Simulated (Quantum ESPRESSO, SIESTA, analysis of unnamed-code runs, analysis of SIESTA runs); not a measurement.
# H_i (antibonding, by As) in AlAs (F-43m): levels and formation energies (SIESTA), part 3 of 3

Question: at which Fermi levels does H_i (antibonding, by As) in AlAs (F-43m) change its charge? Model: a cell of 54 host atoms with 1 H put in.

SIESTA 5.4.2; SIESTA numerical-orbital DFT, PBEsol, DZP basis, PseudoDojo 0.4.1 potentials converted to PSML; charged supercells in a uniform background, point-charge correction with alignment at far sites; the defect is named by its starting site, which the atom put in leaves on relaxing, at some charges or all.

So far. Step 2 (Band edges): The gap at this level is 1.52 eV.

## (3) Relaxing each charge state (continued)

Level of this step: SIESTA numerical-orbital DFT, PBEsol, DZP basis, PseudoDojo 0.4.1 potentials converted to PSML; relaxation of all atoms of a defect supercell (SIESTA).

Energies on the run's own zero. States near gap, by row:

```
spin  k  band  energy (eV)  filled by count
  up  0   240       -5.898                1
  up  0   241       -5.896                1
  up  0   242       -5.506                1
  up  0   243       -5.504                1
  up  0   244       -5.291                1
  up  0   245       -3.334                0
  up  0   246       -3.332                0
  up  0   247       -3.317                0
  up  0   248       -3.123                0
  up  1   240       -6.015                1
  up  1   241       -5.912                1
  up  1   242       -5.823                1
  up  1   243       -5.628                1
  up  1   244       -4.923                1
  up  1   245       -3.651                0
  up  1   246       -2.937                0
  up  1   247       -2.923                0
  up  1   248        -2.73                0
down  0   239       -6.065                1
down  0   240       -5.889                1
down  0   241       -5.889                1
down  0   242       -5.498                1
down  0   243       -5.498                1
down  0   244       -4.276                0
down  0   245       -3.322                0
down  0   246       -3.321                0
down  0   247       -3.299                0
down  1   239        -6.06                1
down  1   240       -6.007                1
down  1   241       -5.905                1
down  1   242       -5.813                1
down  1   243       -5.621                1
down  1   244       -3.901                0
down  1   245       -3.608                0
down  1   246       -2.925                0
down  1   247       -2.905                0
```

The states that were run, at 2×2×2 shifted by half a step, on 1 MPI rank of Arm Neoverse V1, shared host:

```
charge  moment (μB)    outcome  structures computed  largest displacement of a host atom from its site (Å)  lowest empty less highest filled level (eV)
    +1            0  converged                   30                                                   0.27                                         1.35
    −1            0  converged                   28                                                   0.25                                         0.33
     0            1  converged                   15                                                   0.05                                         0.60
```

Against the host's sites the lattice moves most at charge +1 (0.27 Å); the smallest move among the states is 0.05 Å.

At charge −1 and 0 the atom put in ends up to 0.79 Å from where it was put, so the defect's name tells the start alone.

## (4) Corrections and levels

A charged cell interacts with its images and the background. The point-charge term, screened by the static dielectric constant, takes that out, and the potential far from the defect is aligned with the host's. Chemical potentials: Al (fcc), As (grey arsenic (A7)) and H (H2 molecule), run alike.

By state, in eV; the first energy still holds the atoms taken out or put in:

```
charge  moment (μB)  energy over the host, electrons at the valence top  point-charge term  potential shift at far sites  its spread  correction
    −1            0                                             -12.080              0.153                         0.005       0.009       0.148
     0            1                                             -13.441              0.000                             -           -       0.000
    +1            0                                             -14.619              0.153                        -0.022       0.015       0.132
```

Potentials at atomic sites for charge −1, some of the atoms; distances and the model charge refer to the site on which the defect was built:

```
atom  distance from that site (Å)  potential less the host's (eV)  point-charge model (eV)
As28                        1.793                           0.016                    0.337
As44                        2.936                           0.011                    0.100
Al29                        4.207                           0.094                    0.000
As16                        4.284                           0.026                   -0.004
As38                        4.958                          -0.020                   -0.032
Al25                        5.328                           0.051                   -0.037
As36                        5.540                          -0.026                   -0.042
Al11                        5.675                          -0.043                   -0.044
Al21                        6.191                          -0.032                   -0.043
 Al1                        6.665                          -0.056                   -0.055
As42                        6.704                          -0.062                   -0.063
```

Over the charge states the far sites scatter by a standard deviation of up to 0.01 eV about the model once its mean shift is taken off, which is the uncertainty of the alignment.

Limit set by the element alone; other compounds of these elements are not counted. Chemical potentials from the elements' reference states: Al 0.00 eV, As -1.01 eV, H 0.00 eV. Formation energies (Al-rich), with the Fermi level at the valence top and at the conduction bottom (gap 1.52 eV):

```
charge  at valence top (eV)  at conduction bottom (eV)  correction included (eV)
    +1                 0.98                       2.50                      0.13
     0                 2.03                       2.03                      0.00
    −1                 3.54                       2.02                      0.15
```

```tsv
Fermi level (eV)	lowest formation energy (eV)
0.00	0.98
0.14	1.12
0.28	1.26
0.41	1.40
0.55	1.53
0.69	1.67
0.83	1.81
0.97	1.95
1.10	2.03
1.24	2.03
1.38	2.03
1.52	2.02
```

Limit set by the element alone; other compounds of these elements are not counted. Chemical potentials from the elements' reference states: As 0.00 eV, Al -1.01 eV, H 0.00 eV. Formation energy by charge state (As-rich; gap 1.52 eV):

```
charge  at valence top (eV)  at conduction bottom (eV)  correction included (eV)
    +1                 0.98                       2.50                      0.13
     0                 2.03                       2.03                      0.00
    −1                 3.54                       2.02                      0.15
```

Fermi level (eV), lowest formation energy (eV) and a bar from the least value:
```
     0.00       0.98 
     0.14       1.12 ####
     0.28       1.26 ########
     0.41       1.40 ############
     0.55       1.53 ################
     0.69       1.67 ####################
     0.83       1.81 ########################
     0.97       1.95 ############################
     1.10       2.03 ##############################
     1.24       2.03 ##############################
     1.38       2.03 ##############################
     1.52       2.02 ##############################
```

So at this level: (+1/0) at 1.05 eV (1.18 without the correction) and (0/−1) at 1.51 eV (1.36 without the correction), in a gap of 1.52 eV.

The charge transition levels (eV, zero at the valence-band top of the host):

```
                          conduction bottom  valence top
H_i (antibonding, by As)               1.52         0.00
```

```
                           level  energy (eV)
H_i (antibonding, by As)  (+1/0)         1.05
H_i (antibonding, by As)  (0/−1)         1.51
```

## (5) Summary of results

```
gap of the host (SIESTA, PBEsol)              : 1.52 eV
level (plus 1/0), SIESTA, PBEsol, DZP, 2×2×2  : 1.05 eV above the valence top
level (0/minus 1), SIESTA, PBEsol, DZP, 2×2×2 : 1.51 eV above the valence top
```

What this shows: At the level trusted most (SIESTA, PBEsol, DZP, 2×2×2) the charge changes at 1.05 eV (+1/0) and 1.51 eV (0/−1) above the valence top, in a gap of 1.52 eV. (0/−1) lies within 0.15 eV of a band edge, so whether the charge beyond is stable at all is within the error of the correction. Of the charges placed (−1, 0 and +1), the lowest changes at 1.05 eV (+1/0) above the valence top, in a gap of 1.52 eV. Only the charges −1, 0 and +1 were placed; others may be stable too. Keep in mind: PBEsol makes the gap too small and tends to spread out bound carriers.

[Logs are printed without paths, hosts, clocks, repeated set-up lines and the standing remarks that a program may print on its own settings, such as how far it seeks lower states.]

[Hosts, paths, dates, database ids (printed as entryN), source tags and the programs' standing remarks are cut or masked in the printed files.]

[For some hosts the program warned that the k-mesh of the response run may be too coarse for force constants and the static dielectric constant; such warnings are not shown here.]

[Charge tables in the logs are Mulliken or Hirshfeld populations, whose sizes and signs can differ; where basis functions stand at a vacancy, SIESTA counts their charge against the missing atom's valence.]

[In relaxation paths of CP2K, step 0 can be the structure after the first move, since the trajectory file begins there, and the last row can be the final structure solved once more.]

[This study's Quantum ESPRESSO runs used version 7.5.]
